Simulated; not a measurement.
# Bi_Al in AlN (F-43m), charge +1, part 2 of 2

One charge state (+1) of a substitutional impurity in AlN (F-43m), run in a cell of 54 host atoms with 1 Al taken out and 1 Bi put in.

Plane-wave PAW DFT, r2SCAN; relaxation and single points of a defect supercell at fixed charge in a uniform background.

So far: Set-up; Relaxation, r2SCAN.

## Step 3: Single point on the relaxed structure

Level of this step: plane-wave PAW DFT, r2SCAN; single point of a charged defect supercell on the structure relaxed with r2SCAN; PAW set soft_1.

Defect states can disperse in a cell of this size, so the energy is taken again at a 2×2×2 shifted mesh, on the relaxed structure. This run also reports how far each state near the gap is spread, and the spin density at the nuclei.

The sampling is now a 2×2×2 shifted mesh.

qp1_M1.point/input.yaml reads:

```yaml
crystal:
  checkpoint: "../qp1_M1.relax.run"
  host: checkpoint
total_charge: 1
basis:
  ecutwfc: 500
  xc_grid: 2
hamiltonian:
  xc: r2scan
  pseudopotentials: { kind: paw, paw: { folder: soft_1 } }
kpoints:
  mp_grid: { grid: [2, 2, 2], shift: [0.5, 0.5, 0.5] }
magnetization:
  spin_polarized: true
  initial_magnetization: 1
  spin_locking: { lock_magnetization: hard }
scf:
  occupations: { method: fermi_dirac, width: 0.01 }
  max_iter: 60
output:
  forces: true
  eigenvalues: true
  charged_corrections:
    epsilon: 4.64
    static_epsilon: 8.51
    defect_position: [0.333333, 0.666667, 0.666667]
  eigenstates: { localisation: true }
  populations: true
  efg: {}
checkpoint:
  read: "../qp1_M1.relax.run"
  write: "../qp1_M1.point.run"
  compress: false
  write_wavefunctions: false
  write_every: 100000
```

On the command line:

```bash
dft run input.yaml --threads 4 --pin off --max-ram 7536MiB --backend cpu --events-out ev --progress --plain --runs-dir out
```

Numbers of over 12 decimals in the logs are rounded to 6 here.

Output:

```text
[...]
crystal.checkpoint: the structure is that of <dir>, a `relax` run, at its step 6: its result, under r2scan at a charge of 1 e; 54 atoms read, 0 with a starting moment; crystal.structure_sha256 for this input is
Bi: output.efg is read without spin–orbit coupling, which moves field gradients at and beside such atoms by some per cent and up to a factor of two; PAW files take it under magnetization.noncollinear and magnetization.spin_orbit
[...]
Crystal: 54 atoms, lattice volume = 563.102 Å³
Basis set: ecut = 500 eV, 14331 PW (Γ), exchange–correlation on 144×144×144 points (8 copies of the dense FFT grid, shifted against one another)
Bands: 168, of which v1, the nominal top of the filled ones, is band 114 counted from 1 (113 counted from 0)
Symmetry: 1 space group operations
[...]
k-points: 4 of 8 (time reversal used)
[...]
Stability of the state it starts from, as read at its close in the collinear treatment: not read, because the mixer in use, unlike msr1, does not test its closes by its own steps (another_mixer); its run was given moments
Starting moments: Σ|m| = 1 μB on 54 of 54 sites; this step starts from the density that it was given
[...]
SCF iter   9: F=-36942.474438 eV  HF=-36942.474438 eV  |F-HF|=5.64e-9  |Δ(HF+E_count)|=   1.77e-7  Δρ=2.17e-6 (↑2.17e-6 ↓2.06e-6)  dr2=7.92e-8  dr2_τ=6.67e-10  dr2_m=7.12e-10  M=1.000 μB ∫|m|=1.240 μB  ethr=4.41e-11  ⟨swp⟩=7.1  Hψ=6424  notcnv=0
SCF 1 converged in 9 iterations: F = -36942.474438 eV  dr2 = 7.92e-8
[...]
this state was not tested for a lower state beside it, because the mixer in use, unlike msr1, does not test its closes by its own steps (another_mixer; see scf.mixing.algorithm and scf.lower_state_search)
SCF converged after 9 iterations
Magnetization: 1.0000 μB (114.0000 up, 113.0000 down)
Absolute magnetization: 1.2330 μB (∫|ρ↑−ρ↓|, with the PAW one-centre terms)
[...]
Per-site moments (μB) at R_I (Å): [(5.487277235416754e-6, 0.779037), (-8.515744757784348e-5, 0.779165), (4.924347649630504e-6, 0.779165), [... 51 left out ...]
Free energy (F): -36942.474438 eV
[...]
Internal energy: -36942.474438 eV  (E = F + TS)
E sigma→0 (E₀):  -36942.474438 eV
Fermi energy:    9.872011 (↑ 10.427939, ↓ 8.668946) eV
[...]
--- Forces (eV/Å), atoms counted from 1 ---
  atom   1  Al     0.02399270     0.04762106     0.04773097
  atom   2  N     -0.03665069    -0.03427416    -0.03319802
  [... 2 atoms left out ...]
  atom   5  Al     0.00755625     0.06211930     0.09261624
  [... 7 atoms left out ...]
  atom  13  Al     0.00772784     0.09167837     0.06158834
  [... 3 atoms left out ...]
  atom  17  Al     0.03937561     0.02843016     0.02907666
  atom  18  N      0.06314208    -0.09395096    -0.09315658
  [... 2 atoms left out ...]
  atom  21  Al     0.09251018     0.06124507     0.00713185
  [... 8 atoms left out ...]
  atom  30  N     -0.09335624     0.06384568    -0.09334657
  [... 2 atoms left out ...]
  atom  33  Al     0.02903819     0.02827609     0.03804699
  atom  34  N     -0.09393221    -0.09379518     0.06403833
  atom  35  Bi     0.02867977     0.02703234     0.02819300
  atom  36  N     -0.00307600    -0.00355908    -0.00292659
  [... 18 atoms left out ...]
  max |Σ_I F_I| component: 9.93e-3 eV/Å
--- PAW observables at the nuclei: V_zz in 10²¹ V/m², potentials from the cell's mean, atoms counted from 1 ---
  [... 8 lines on atoms farther from the defect left out ...]
  atom   5  Al V_zz =    -1.098412   η = 0.5255   by run symmetry: allowed
            electrostatic potential = -1231.732330 V   contact ρ = 10108.277463 e/Å³   contact ρ_s (e/Å³): all electrons -0.033067, valence -0.032212
  [... 14 lines on atoms farther from the defect left out ...]
  atom  13  Al V_zz =    -1.097100   η = 0.5267   by run symmetry: allowed
[...]
atom  17  Al V_zz =    -1.100629   η = 0.7868   by run symmetry: allowed
[...]
atom  18  N  V_zz =    +3.512031   η = 0.0076   by run symmetry: allowed
[...]
atom  21  Al V_zz =    -1.097681   η = 0.5264   by run symmetry: allowed
[...]
atom  30  N  V_zz =    +3.512450   η = 0.0076   by run symmetry: allowed
[...]
atom  33  Al V_zz =    -1.100500   η = 0.7845   by run symmetry: allowed
[...]
atom  34  N  V_zz =    +3.512475   η = 0.0076   by run symmetry: allowed
[...]
atom  35  Bi V_zz =    +0.179986   η = 0.0856   by run symmetry: allowed
[...]
atom  36  N  V_zz =    +3.525439   η = 0.0001   by run symmetry: allowed
[...]
--- Charged-cell corrections in eV (Makov–Payne, q = +1.000 e, ε = 4.640 of the electrons, 8.510 with the ions) ---
[...]
E_corr1          = +0.542727  (monopole, q²α_M/2εL)
  F Makov-Payne    = n/a  (the rows are of the electrons' constant alone; dft place-levels tells what screens the charge)
[...]
--- Band table (eV; the first three rows and the last of 8) ---
[...]
[... further k-points left out ...]
--- Löwdin populations: 54 sites ---
  site symbol       q [e]    m [muB]
     0     Al      1.8775     0.0002
     1      N      6.0380    -0.0001
  [... 2 atoms left out ...]
     4     Al      1.8882    -0.0021
  [... 7 atoms left out ...]
    12     Al      1.8882    -0.0021
  [... 3 atoms left out ...]
    16     Al      1.8883    -0.0025
    17      N      5.9718     0.2123
  [... 2 atoms left out ...]
    20     Al      1.8881    -0.0021
  [... 8 atoms left out ...]
    29      N      5.9718     0.2124
  [... 2 atoms left out ...]
    32     Al      1.8883    -0.0025
    33      N      5.9718     0.2121
    34     Bi     13.4806     0.0946
    35      N      5.9684     0.2363
  [... 18 atoms left out ...]
  spilling = 0.007714 (of n_electrons = 227.000000)
```

It took 2 min on 4 threads of Arm Neoverse V1, shared host; peak memory 3 GiB; 7.5 min of CPU time.

Under r2SCAN at a 2×2×2 shifted mesh the largest force component on this structure is 0.09 eV/Å.

States next to the filling edge at the first k-point, on the run's own zero (eigenstates.tsv). The participation number counts the atoms that a state is spread over, of 54; bands count from 0.

```tsv
spin	band	energy (eV)	occupation	participation	largest share on	share
down	107	6.865	1.00	27.0	N12	0.08
down	108	6.865	1.00	27.0	N28	0.07
down	109	6.948	1.00	28.2	N50	0.07
down	110	6.948	1.00	28.2	N42	0.08
down	111	7.159	1.00	33.7	N40	0.05
down	112	7.159	1.00	33.7	N44	0.05
down	113	10.172	0.00	7.2	Bi35	0.19
down	114	12.007	0.00	27.9	Bi35	0.12
down	115	12.105	0.00	28.4	Bi35	0.13
down	116	12.105	0.00	28.4	Bi35	0.13
down	117	12.561	0.00	51.0	N10	0.03
up	108	6.813	1.00	30.9	N16	0.06
up	109	6.896	1.00	33.9	N10	0.05
up	110	6.896	1.00	33.9	N10	0.05
up	111	7.128	1.00	29.9	N40	0.07
up	112	7.128	1.00	29.9	N44	0.06
up	113	9.283	1.00	6.9	Bi35	0.20
up	114	11.852	0.00	19.9	Bi35	0.17
up	115	11.960	0.00	19.2	Bi35	0.18
up	116	11.960	0.00	19.2	Bi35	0.18
up	117	12.521	0.00	50.1	N10	0.03
up	118	12.738	0.00	41.7	Bi35	0.06
```

Under r2SCAN at the first k-point of a 2×2×2 shifted mesh, the highest filled state is spin up, spread over 7 of 54 atoms, and the lowest empty one, 0.89 eV above it, is spin down, spread over 7 of 54 atoms.

Löwdin populations of the atoms near the centre, and their excess over far atoms of the same element, which can also hold differences between inequivalent host sites (the log counts sites from 0):

```tsv
atom	distance from the centre (Å)	electrons	excess
Bi35	0.02	13.481	-
N18	2.14	5.972	-0.073
N34	2.14	5.972	-0.073
N30	2.15	5.972	-0.073
N36	2.18	5.968	-0.077
Al5	3.15	1.888	0.013
Al21	3.15	1.888	0.013
Al17	3.15	1.888	0.014
```

The largest moments in the atoms' spheres: N36 0.19, N30 0.17, N18 0.17, N34 0.17, Bi35 0.08, N24 0.01 μB.

Contact couplings A = (2/3) μ0 ge μB gN μN ρs / (2S h), for each element's most abundant magnetic isotope:

```tsv
atom	isotope	distance from the centre (Å)	contact spin density (e/Å³)	A (MHz)
Bi35	209Bi	0.02	192	20850.3
N36	14N	2.18	0.865	41.4
N30	14N	2.15	0.851	40.7
N18	14N	2.14	0.851	40.7
N34	14N	2.14	0.850	40.7
Al31	27Al	3.17	-0.0415	-7.2
Al53	27Al	3.17	-0.0415	-7.2
Al23	27Al	3.16	-0.0415	-7.2
Al29	27Al	3.16	-0.0366	-6.3
Al17	27Al	3.15	-0.0366	-6.3
```

From the caveats of place-levels on the r2SCAN run of this state at a 2×2×2 shifted mesh, each cut to its opening words:

- charge +1 (1 μB): its alignment with the host at atomic sites is doubtful: the mean over the far sites moves by +0.1090 eV from their farther parts to their nearer, more than [...]
- charge +1 (1 μB): flagged: stability check not made

## Step 4: Outcome

```yaml
charge: +1
total_moment: 1.00 μB, locked in the input
energy_gained_in_the_first_finished_relaxation_of_this_state_as_set_up: 4.84 eV, from the randomly displaced start
largest_displacement_from_the_ideal_sites: 0.28 Å
neighbours_of_bi35: N 2.15, N 2.15, N 2.15, N 2.16, Al 3.15, Al 3.15, Al 3.15, Al 3.16, Al 3.16, Al 3.16, Al 3.16, Al 3.16, Al 3.16, Al 3.17 Å
correction_by_place_levels_image_charge_and_alignment_r2scan: 0.82 eV
move_of_bi35_off_its_site: 0.01 Å
highest_filled_state_at_the_first_k_point: spin up, spread over 7 of 54 atoms
lowest_empty_state_at_the_first_k_point: 0.89 eV above it, spin down, spread over 7 of 54 atoms
largest_moment_in_an_atom_s_sphere: 0.19 μB on N36; 3 others come within a tenth of that
largest_contact_hyperfine_coupling: 20850 MHz (209Bi, Bi35)
```

What this shows: At charge +1 the cell relaxes by 4.84 eV from its start (a figure that depends in part on that start) in its first finished relaxation; after the last one (r2SCAN) atoms stand up to 0.28 Å from the ideal sites; at the first k-point the highest filled state is spread over 7 of 54 atoms and the lowest empty one lies 0.89 eV above it. place-levels (r2SCAN) holds charge +1 at 1 μB, and puts (+1/0) at 2.65 eV above the valence top, with a gap of 3.92 eV. The energy fell by 4.839 eV from the randomly displaced start; against the sites as typed, N36 ends farthest off, by 0.28 Å, once the mean shift is taken out. Against a neutral run at the same places, place-levels reads the difference in charge as narrow (0.87 Å where it is widest against the cell, wide from 1.31 Å); the carrier so read can be that of either run. Limits: r2SCAN makes the gap too small and tends to spread out bound carriers; spin–orbit coupling, which can matter with heavy atoms, is left out.

[Logs are printed without paths, hosts, clocks, repeated set-up lines and the standing remarks that a program may print on its own settings, such as how far it seeks lower states.]

[Hosts, paths, dates, database ids (printed as entryN), source tags and the programs' standing remarks are cut or masked in the printed files.]

[A defect's name tells the site on which it was built; relaxed atoms can leave that site.]

[For some hosts the program warned that the k-mesh of the response run may be too coarse for force constants and the static dielectric constant; such warnings are not shown here.]
